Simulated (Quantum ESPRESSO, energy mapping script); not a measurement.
**MnO (Manganosite): exchange couplings from total energies**

Wanted: the magnetic order of MnO (Manganosite), its couplings and an estimate of its ordering temperature, by PBE+U (4 eV), QE, GBRV.

Method: PBE with U = 4 eV on Mn d, ortho-atomic projectors; plane waves, U on orthogonalised atomic orbitals unless named otherwise, collinear spin, no spin–orbit coupling, in Quantum ESPRESSO 7.5.

**Measured values to reproduce.**

“Magnetic structure determination from the magnetic pair distribution function (mPDF): ground state of MnO” (2014, arxiv:1410.6377) quotes from earlier work for MnO, rock salt (powder): ordering temperature (Neel temperature) 118 K [literature value from earlier neutron diffraction studies, not measured on this sample].

### Step 1. The starting structure

The structure is cubic, space group Fm-3m (No. 225). The conventional cell has a = 4.446 Å, b = 4.446 Å, c = 4.446 Å, α = 90.00°, β = 90.00°, γ = 90.00°. Nearest to Mn lie 6 O at 2.22 Å. O has 6 Mn at 2.22 Å nearest. Farther neighbours and most contacts between anions are not listed.

As a file:

```cif
data_structure
_symmetry_space_group_name_H-M 'Fm-3m'
_symmetry_Int_Tables_number 225
_cell_length_a 4.4460
_cell_length_b 4.4460
_cell_length_c 4.4460
_cell_angle_alpha 90.000
_cell_angle_beta 90.000
_cell_angle_gamma 90.000
_cell_volume 87.88
loop_
_atom_site_label
_atom_site_type_symbol
_atom_site_symmetry_multiplicity
_atom_site_Wyckoff_symbol
_atom_site_fract_x
_atom_site_fract_y
_atom_site_fract_z
_atom_site_occupancy
Mn1 Mn 4 a 0.00000 0.00000 0.00000 1
O1 O 4 b 0.50000 0.00000 0.00000 1
```

The U corrects the self-interaction that lets semilocal functionals spread d and f electrons too far. Its value here is typed, not computed. These runs use Quantum ESPRESSO.

### Step 2. Probe run

One run in the crystal's own cell, under PBE with U = 3 eV on Mn d, ortho-atomic projectors, Quantum ESPRESSO with GBRV potentials, shows which elements keep a moment. Transition or f elements with 0.3 μB or more enter the spin model; moments induced on other atoms do not.

pw.in

```
&control
  calculation = 'scf'
  prefix = 'pw'
  outdir = './tmp/'
  pseudo_dir = './pseudo/'
  verbosity = 'low'
/
&system
  ibrav = 0
  nat = 2
  ntyp = 2
  ecutwfc = 45
  ecutrho = 360
  nbnd = 21
  occupations = 'smearing'
  smearing = 'fd'
  degauss = 0.00367493
  nspin = 2
  starting_magnetization(1) = 0.3000
/
&electrons
  conv_thr = 5.0e-09
  electron_maxstep = 120
  mixing_beta = 0.3
  mixing_mode = 'plain'
/
ATOMIC_SPECIES
  Mn 54.9380 Mn.upf
  O 15.9990 O.upf
CELL_PARAMETERS angstrom
  0.00000000 2.22300000 2.22300000
  2.22300000 0.00000000 2.22300000
  2.22300000 2.22300000 0.00000000
ATOMIC_POSITIONS crystal
  Mn 0.00000000 0.00000000 0.00000000
  O 0.50000000 0.50000000 0.50000000
K_POINTS automatic
  9 9 9 0 0 0
HUBBARD {ortho-atomic}
U Mn-3d 3
```

Started as:

```
$ OMP_NUM_THREADS=1 mpirun -n 8 pw.x -nk 8 -in pw.in > pw.out
```

Output:

```text
Program PWSCF v.7.5 starts
[...]
unit-cell volume          =     148.2672 (a.u.)^3
     number of atoms/cell      =            2
[...]
number of electrons       =        21.00
     number of Kohn-Sham states=           21
     kinetic-energy cutoff     =      45.0000  Ry
     charge density cutoff     =     360.0000  Ry
     scf convergence threshold =      5.0E-09
[...]
Exchange-correlation= SLA  PW   PBE  PBE
[...]
Hubbard projectors: ortho-atomic
     Hubbard parameters of DFT+U (Dudarev formulation) in eV:
[...]
atomic species   magnetization
[...]
48 Sym. Ops., with inversion, found
[...]
number of k points=    35  Fermi-Dirac smearing, width (Ry)=  0.0037
[...]
Number of occupied Hubbard levels =    5.0000
     Atomic wfc used for Hubbard projectors are orthogonalized
[...]
iteration #  1     ecut=    45.00 Ry     beta= 0.30
[...]
Number of occupied Hubbard levels =    4.9977
     total energy              =    -243.37621895 Ry
     estimated scf accuracy    <       0.59948868 Ry
     total magnetization       =     4.99 Bohr mag/cell
     absolute magnetization    =     4.99 Bohr mag/cell
     iteration #  2     ecut=    45.00 Ry     beta= 0.30
[...]
total energy              =    -243.49542062 Ry
     estimated scf accuracy    <       0.02920736 Ry
     total magnetization       =     5.00 Bohr mag/cell
     absolute magnetization    =     5.00 Bohr mag/cell
     iteration #  3     ecut=    45.00 Ry     beta= 0.30
[...]
total energy              =    -243.50221165 Ry
     estimated scf accuracy    <       0.01225174 Ry
     total magnetization       =     5.00 Bohr mag/cell
     absolute magnetization    =     5.00 Bohr mag/cell
[...]
total energy              =    -243.50375338 Ry
[...]
iteration #  9     ecut=    45.00 Ry     beta= 0.30
[...]
total energy              =    -243.50375354 Ry
     estimated scf accuracy    <       0.00000002 Ry
     total magnetization       =     5.00 Bohr mag/cell
     absolute magnetization    =     5.00 Bohr mag/cell
     iteration # 10     ecut=    45.00 Ry     beta= 0.30
[...]
Magnetic moment per site  (integrated on atomic sphere of radius R)
     atom   1 (R=0.292)  charge= 12.5863  magn=  4.2696
     atom   2 (R=0.292)  charge=  5.9762  magn=  0.2028
     End of self-consistent calculation
     =================== HUBBARD OCCUPATIONS ===================
     ------------------------ ATOM    1 ------------------------
     Tr[ns(  1)] (up, down, total) =   4.96854  0.26925  5.23779
     Atomic magnetic moment for atom   1 =   4.69929
     SPIN  1
     eigenvalues:
       0.992  0.992  0.995  0.995  0.995
     eigenvectors (columns):
       0.634  0.774  0.000  0.000  0.000
       0.000 -0.000 -0.310  0.815 -0.490
[...]
occupation matrix ns (before diag.):
[...]
SPIN  2
     eigenvalues:
[...]
eigenvectors (columns):
[...]
occupation matrix ns (before diag.):
[...]
Number of occupied Hubbard levels =    5.2378
 ------ SPIN UP ------------
          k = 0.0000 0.0000 0.0000 (   749 PWs)   bands (ev):
   -68.5330 -37.2570 -37.2570 -37.2570  -6.6554   8.4910   8.4910   8.4910
     9.0293   9.0293   9.8593   9.8593   9.8593  12.8471  27.2191  29.5116
[...]
k = 0.0786 0.0786-0.0786 (   743 PWs)   bands (ev):
   -68.5323 -37.2645 -37.2580 -37.2580  -6.5476   8.0340   8.2472   8.2472
[...]
k = 0.1571 0.1571-0.1571 (   760 PWs)   bands (ev):
[...]
k = 0.2357 0.2357-0.2357 (   769 PWs)   bands (ev):
[...]
k =-0.2357-0.3928 0.3928 (   754 PWs)   bands (ev):
[...]
k =-0.1571-0.3143 0.3143 (   765 PWs)   bands (ev):
[...]
k =-0.0786-0.2357 0.2357 (   763 PWs)   bands (ev):
[...]
------ SPIN DOWN ----------
          k = 0.0000 0.0000 0.0000 (   749 PWs)   bands (ev):
[...]
k = 0.3928 0.2357-0.0786 (   764 PWs)   bands (ev):
[...]
k = 0.4714 0.1571-0.0000 (   758 PWs)   bands (ev):
[...]
k =-0.0000-0.4714 0.6285 (   751 PWs)   bands (ev):
[...]
27.1657  31.1338  35.4567  40.0470  40.8276
          k =-0.0786-0.3928 0.7071 (   749 PWs)   bands (ev):
   -63.3013 -32.2022 -32.1922 -32.1739  -5.1556   7.5726   8.0875   8.5651
    15.7340  16.2936  16.8364  17.2801  17.5238  22.1026  22.9451  23.5105
    26.3578  32.5275  33.9510  40.7339  41.0983
     the Fermi energy is    13.0087 ev
!    total energy              =    -243.50375361 Ry
     estimated scf accuracy    <          1.1E-09 Ry
     smearing contrib. (-TS)   =      -0.00002693 Ry
     internal energy E=F+TS    =    -243.50372668 Ry
     The total energy is F=E-TS. E is the sum of the following terms:
     one-electron contribution =    -109.44762570 Ry
     hartree contribution      =      65.88455644 Ry
     xc contribution           =     -34.19598505 Ry
     ewald contribution        =    -165.77564249 Ry
     Hubbard energy            =       0.03097011 Ry
     total magnetization       =     5.00 Bohr mag/cell
     absolute magnetization    =     5.00 Bohr mag/cell
     convergence has been achieved in  10 iterations
=------------------------------------------------------------------------------=
   JOB DONE.
=------------------------------------------------------------------------------=
```

Wall time 3 s (8 MPI ranks of Arm Neoverse V2, shared host); peak memory 0.54 GiB.

Spin moment in the sphere by atom:

| atom | spin moment in the sphere (μB) |
| --- | --- |
| Mn1 | 4.27 |
| O2 | 0.20 |

The run ends ferromagnetic; Mn carries the moments.

### Step 3. Order 1: parallel, cell A of 4 atoms

Each cell gets its own parallel run on the same mesh, so that most of the mesh error cancels in the differences.

The potential files are GBRV's for PBE; pw.x takes the functional from them.

pw.in

```
&control
  calculation = 'scf'
  prefix = 'pw'
  outdir = './tmp/'
  pseudo_dir = './pseudo/'
  verbosity = 'low'
/
&system
  ibrav = 0
  nat = 4
  ntyp = 2
  ecutwfc = 45
  ecutrho = 360
  nbnd = 38
  occupations = 'smearing'
  smearing = 'fd'
  degauss = 0.00367493
  nspin = 2
  starting_magnetization(1) = 0.3000
/
&electrons
  conv_thr = 1.0e-08
  electron_maxstep = 120
  mixing_beta = 0.3
  mixing_mode = 'plain'
/
ATOMIC_SPECIES
  Mn 54.9380 Mn.upf
  O 15.9990 O.upf
CELL_PARAMETERS angstrom
  0.00000000 -2.22300000 -2.22300000
  0.00000000 2.22300000 -2.22300000
  4.44600000 0.00000000 0.00000000
ATOMIC_POSITIONS crystal
  Mn 0.50000000 0.50000000 0.50000000
  Mn 0.00000000 0.00000000 0.00000000
  O 0.50000000 0.50000000 0.00000000
  O 0.00000000 0.00000000 0.50000000
K_POINTS automatic
  9 9 7 0 0 0
HUBBARD {ortho-atomic}
U Mn-3d 4
```

Output:

```text
[banner, memory and clock lines left out]
Program PWSCF v.7.5 starts
[...]
unit-cell volume          =     296.5343 (a.u.)^3
     number of atoms/cell      =            4
[...]
number of electrons       =        42.00
     number of Kohn-Sham states=           38
     kinetic-energy cutoff     =      45.0000  Ry
     charge density cutoff     =     360.0000  Ry
     scf convergence threshold =      1.0E-08
[...]
Exchange-correlation= SLA  PW   PBE  PBE
[...]
Hubbard projectors: ortho-atomic
     Hubbard parameters of DFT+U (Dudarev formulation) in eV:
[...]
atomic species   magnetization
[...]
16 Sym. Ops., with inversion, found
[...]
number of k points=    60  Fermi-Dirac smearing, width (Ry)=  0.0037
[...]
Number of occupied Hubbard levels =   10.0000
     Atomic wfc used for Hubbard projectors are orthogonalized
[...]
iteration #  1     ecut=    45.00 Ry     beta= 0.30
[...]
Number of occupied Hubbard levels =   10.0211
     total energy              =    -486.74836716 Ry
     estimated scf accuracy    <       1.16750246 Ry
     total magnetization       =    10.00 Bohr mag/cell
     absolute magnetization    =    10.00 Bohr mag/cell
     iteration #  2     ecut=    45.00 Ry     beta= 0.30
[...]
total energy              =    -486.97153872 Ry
     estimated scf accuracy    <       0.05780535 Ry
     total magnetization       =    10.00 Bohr mag/cell
     absolute magnetization    =    10.00 Bohr mag/cell
     iteration #  3     ecut=    45.00 Ry     beta= 0.30
[...]
total energy              =    -486.98440762 Ry
     estimated scf accuracy    <       0.02484839 Ry
     total magnetization       =    10.00 Bohr mag/cell
     absolute magnetization    =    10.00 Bohr mag/cell
     iteration #  4     ecut=    45.00 Ry     beta= 0.30
[...]
total energy              =    -486.98730321 Ry
     estimated scf accuracy    <       0.00225093 Ry
     total magnetization       =    10.00 Bohr mag/cell
     absolute magnetization    =    10.00 Bohr mag/cell
     iteration #  5     ecut=    45.00 Ry     beta= 0.30
[...]
total energy              =    -486.98757804 Ry
     estimated scf accuracy    <       0.00013468 Ry
     total magnetization       =    10.00 Bohr mag/cell
     absolute magnetization    =    10.00 Bohr mag/cell
     iteration #  6     ecut=    45.00 Ry     beta= 0.30
[...]
total energy              =    -486.98761247 Ry
     estimated scf accuracy    <       0.00011196 Ry
     total magnetization       =    10.00 Bohr mag/cell
     absolute magnetization    =    10.00 Bohr mag/cell
     iteration #  7     ecut=    45.00 Ry     beta= 0.30
[...]
total energy              =    -486.98763808 Ry
     estimated scf accuracy    <       0.00000221 Ry
     total magnetization       =    10.00 Bohr mag/cell
     absolute magnetization    =    10.00 Bohr mag/cell
     iteration #  8     ecut=    45.00 Ry     beta= 0.30
[...]
total energy              =    -486.98763945 Ry
     estimated scf accuracy    <       0.00000097 Ry
     total magnetization       =    10.00 Bohr mag/cell
     absolute magnetization    =    10.00 Bohr mag/cell
     iteration #  9     ecut=    45.00 Ry     beta= 0.30
[...]
total energy              =    -486.98764023 Ry
     estimated scf accuracy    <       0.00000007 Ry
     total magnetization       =    10.00 Bohr mag/cell
     absolute magnetization    =    10.00 Bohr mag/cell
     iteration # 10     ecut=    45.00 Ry     beta= 0.30
[...]
total energy              =    -486.98764033 Ry
     estimated scf accuracy    <       0.00000005 Ry
     total magnetization       =    10.00 Bohr mag/cell
     absolute magnetization    =    10.00 Bohr mag/cell
     iteration # 11     ecut=    45.00 Ry     beta= 0.30
[...]
Magnetic moment per site  (integrated on atomic sphere of radius R)
     atom   1 (R=0.292)  charge= 12.5819  magn=  4.2905
     atom   2 (R=0.292)  charge= 12.5819  magn=  4.2905
     atom   3 (R=0.292)  charge=  5.9835  magn=  0.1814
     atom   4 (R=0.292)  charge=  5.9835  magn=  0.1814
     End of self-consistent calculation
     =================== HUBBARD OCCUPATIONS ===================
     ------------------------ ATOM    1 ------------------------
     Tr[ns(  1)] (up, down, total) =   4.97200  0.24868  5.22067
     Atomic magnetic moment for atom   1 =   4.72332
     SPIN  1
     eigenvalues:
       0.993  0.993  0.995  0.995  0.995
     eigenvectors (columns):
      -0.866 -0.500  0.000  0.000  0.000
      -0.000 -0.000 -0.318 -0.948  0.000
      -0.000 -0.000 -0.000 -0.000 -1.000
      -0.500  0.866 -0.000 -0.000 -0.000
       0.000  0.000  0.948 -0.318 -0.000
     occupation matrix ns (before diag.):
       0.993 -0.000 -0.000 -0.000  0.000
      -0.000  0.995 -0.000  0.000  0.000
      -0.000 -0.000  0.995  0.000  0.000
      -0.000  0.000  0.000  0.993 -0.000
[...]
SPIN  2
     eigenvalues:
[...]
eigenvectors (columns):
[...]
occupation matrix ns (before diag.):
[...]
------------------------ ATOM    2 ------------------------
     Tr[ns(  2)] (up, down, total) =   4.97200  0.24868  5.22067
     Atomic magnetic moment for atom   2 =   4.72332
     SPIN  1
     eigenvalues:
[...]
eigenvectors (columns):
[...]
occupation matrix ns (before diag.):
[...]
SPIN  2
     eigenvalues:
[...]
eigenvectors (columns):
[...]
occupation matrix ns (before diag.):
       0.086 -0.000 -0.000  0.000  0.000
      -0.000  0.025 -0.000  0.000  0.000
      -0.000 -0.000  0.025  0.000  0.000
       0.000  0.000  0.000  0.086 -0.000
       0.000  0.000  0.000 -0.000  0.025
     Number of occupied Hubbard levels =   10.4413
     Number of k-points >= 100: set verbosity='high' to print the bands.
     the Fermi energy is    12.8713 ev
!    total energy              =    -486.98764040 Ry
     estimated scf accuracy    <          2.4E-09 Ry
     smearing contrib. (-TS)   =      -0.00002650 Ry
     internal energy E=F+TS    =    -486.98761390 Ry
     The total energy is F=E-TS. E is the sum of the following terms:
     one-electron contribution =    -218.86204980 Ry
     hartree contribution      =     131.75475945 Ry
     xc contribution           =     -68.40537526 Ry
     ewald contribution        =    -331.55128498 Ry
     Hubbard energy            =       0.07633669 Ry
     total magnetization       =    10.00 Bohr mag/cell
     absolute magnetization    =    10.00 Bohr mag/cell
     convergence has been achieved in  11 iterations
```

Run time: 12 s. Hardware: 8 MPI ranks; peak memory 0.76 GiB; 98 s of CPU time.

Spin moment in the sphere by atom:

| atom | spin moment in the sphere (μB) |
| --- | --- |
| Mn1 | 4.29 |
| Mn2 | 4.29 |
| O3 | 0.18 |
| O4 | 0.18 |

The run ends ferromagnetic.

### Step 4. Order 2: compensated +−, cell A of 4 atoms

This order reverses 8 of the 12 neighbours at 3.14 Å, 0 of the 6 neighbours at 4.45 Å and 16 of the 24 neighbours at 5.45 Å, counted for an average magnetic atom.

pw.in, as its differences from that of step 3:

```diff
@@ -10,6 +10,6 @@
   nat = 4
-  ntyp = 2
+  ntyp = 3
   ecutwfc = 45
   ecutrho = 360
-  nbnd = 38
+  nbnd = 33
   occupations = 'smearing'
@@ -19,2 +19,3 @@
   starting_magnetization(1) = 0.3000
+  starting_magnetization(2) = -0.3000
 /
@@ -27,3 +28,4 @@
 ATOMIC_SPECIES
-  Mn 54.9380 Mn.upf
+  Mn1 54.9380 Mn.upf
+  Mn2 54.9380 Mn.upf
   O 15.9990 O.upf
@@ -34,4 +36,4 @@
 ATOMIC_POSITIONS crystal
-  Mn 0.50000000 0.50000000 0.50000000
-  Mn 0.00000000 0.00000000 0.00000000
+  Mn1 0.50000000 0.50000000 0.50000000
+  Mn2 0.00000000 0.00000000 0.00000000
   O 0.50000000 0.50000000 0.00000000
@@ -41,2 +43,3 @@
 HUBBARD {ortho-atomic}
-U Mn-3d 4
+U Mn1-3d 4
+U Mn2-3d 4
```

Output:

```text
[banner, memory and clock lines left out]
Program PWSCF v.7.5 starts
[...]
unit-cell volume          =     296.5343 (a.u.)^3
     number of atoms/cell      =            4
[...]
number of electrons       =        42.00
     number of Kohn-Sham states=           33
     kinetic-energy cutoff     =      45.0000  Ry
     charge density cutoff     =     360.0000  Ry
     scf convergence threshold =      1.0E-08
[...]
Exchange-correlation= SLA  PW   PBE  PBE
[...]
Hubbard projectors: ortho-atomic
     Hubbard parameters of DFT+U (Dudarev formulation) in eV:
[...]
atomic species   magnetization
[...]
16 Sym. Ops., with inversion, found
[...]
number of k points=    60  Fermi-Dirac smearing, width (Ry)=  0.0037
[...]
Number of occupied Hubbard levels =   10.0000
     Atomic wfc used for Hubbard projectors are orthogonalized
[...]
iteration #  1     ecut=    45.00 Ry     beta= 0.30
[...]
Number of occupied Hubbard levels =   10.0144
     total energy              =    -486.74493131 Ry
     estimated scf accuracy    <       1.20522826 Ry
     total magnetization       =     0.00 Bohr mag/cell
     absolute magnetization    =     9.50 Bohr mag/cell
     iteration #  2     ecut=    45.00 Ry     beta= 0.30
[...]
total energy              =    -486.97991759 Ry
     estimated scf accuracy    <       0.05865645 Ry
     total magnetization       =     0.00 Bohr mag/cell
     absolute magnetization    =     9.62 Bohr mag/cell
     iteration #  3     ecut=    45.00 Ry     beta= 0.30
[...]
total energy              =    -486.99291979 Ry
     estimated scf accuracy    <       0.02495236 Ry
     total magnetization       =     0.00 Bohr mag/cell
     absolute magnetization    =     9.64 Bohr mag/cell
[...]
total energy              =    -486.99622276 Ry
[...]
iteration # 11     ecut=    45.00 Ry     beta= 0.30
[...]
total energy              =    -486.99622280 Ry
     estimated scf accuracy    <       0.00000001 Ry
     total magnetization       =     0.00 Bohr mag/cell
     absolute magnetization    =     9.68 Bohr mag/cell
     iteration # 12     ecut=    45.00 Ry     beta= 0.30
[...]
Magnetic moment per site  (integrated on atomic sphere of radius R)
     atom   1 (R=0.292)  charge= 12.5742  magn=  4.2789
     atom   2 (R=0.292)  charge= 12.5742  magn= -4.2789
     atom   3 (R=0.292)  charge=  5.9837  magn= -0.0597
     atom   4 (R=0.292)  charge=  5.9837  magn=  0.0597
     End of self-consistent calculation
     =================== HUBBARD OCCUPATIONS ===================
     ------------------------ ATOM    1 ------------------------
     Tr[ns(  1)] (up, down, total) =   4.96409  0.25348  5.21757
     Atomic magnetic moment for atom   1 =   4.71060
     SPIN  1
     eigenvalues:
       0.991  0.991  0.993  0.993  0.995
     eigenvectors (columns):
      -0.000  0.000  0.866 -0.500 -0.000
      -0.323  0.947 -0.000  0.000 -0.000
[...]
occupation matrix ns (before diag.):
[...]
SPIN  2
     eigenvalues:
[...]
eigenvectors (columns):
[...]
occupation matrix ns (before diag.):
[...]
------------------------ ATOM    2 ------------------------
     Tr[ns(  2)] (up, down, total) =   0.25348  4.96409  5.21757
     Atomic magnetic moment for atom   2 =  -4.71060
     SPIN  1
     eigenvalues:
[...]
eigenvectors (columns):
[...]
occupation matrix ns (before diag.):
[...]
SPIN  2
     eigenvalues:
[...]
eigenvectors (columns):
[...]
occupation matrix ns (before diag.):
[...]
-0.000  0.000  0.000  0.993 -0.000
       0.000  0.000  0.000 -0.000  0.991
     Number of occupied Hubbard levels =   10.4351
     Number of k-points >= 100: set verbosity='high' to print the bands.
     the Fermi energy is    13.1246 ev
!    total energy              =    -486.99622283 Ry
     estimated scf accuracy    <          4.3E-10 Ry
     smearing contrib. (-TS)   =      -0.00000039 Ry
     internal energy E=F+TS    =    -486.99622244 Ry
     The total energy is F=E-TS. E is the sum of the following terms:
     one-electron contribution =    -218.75107060 Ry
     hartree contribution      =     131.60674924 Ry
     xc contribution           =     -68.38060943 Ry
     ewald contribution        =    -331.55128498 Ry
     Hubbard energy            =       0.07999333 Ry
     total magnetization       =     0.00 Bohr mag/cell
     absolute magnetization    =     9.68 Bohr mag/cell
     convergence has been achieved in  12 iterations
```

Run time: 12 s. Hardware: 8 MPI ranks; peak memory 0.77 GiB; 92 s of CPU time.

Spin moment in the sphere by atom:

| atom | spin moment in the sphere (μB) |
| --- | --- |
| Mn1 | 4.28 |
| Mn2 | -4.28 |
| O3 | -0.06 |
| O4 | 0.06 |

The run ends antiferromagnetic, 58.47 meV a magnetic atom below the parallel order of its cell.

[end of part 1 of 3]

[Logs and program files are shortened in this print: banners, set-up blocks, solver, clock and traceback lines can be left out without a mark of their own.]

[Logs are printed without paths, hosts, clocks, repeated set-up lines and the standing remarks that a program may print on its own settings, such as how far it seeks lower states.]

[Hosts, paths, dates, database ids (printed as entryN), source tags and the programs' standing remarks are cut or masked in the printed files.]

[Where a cell is said to come from a database of computed structures, the database is the Materials Project.]
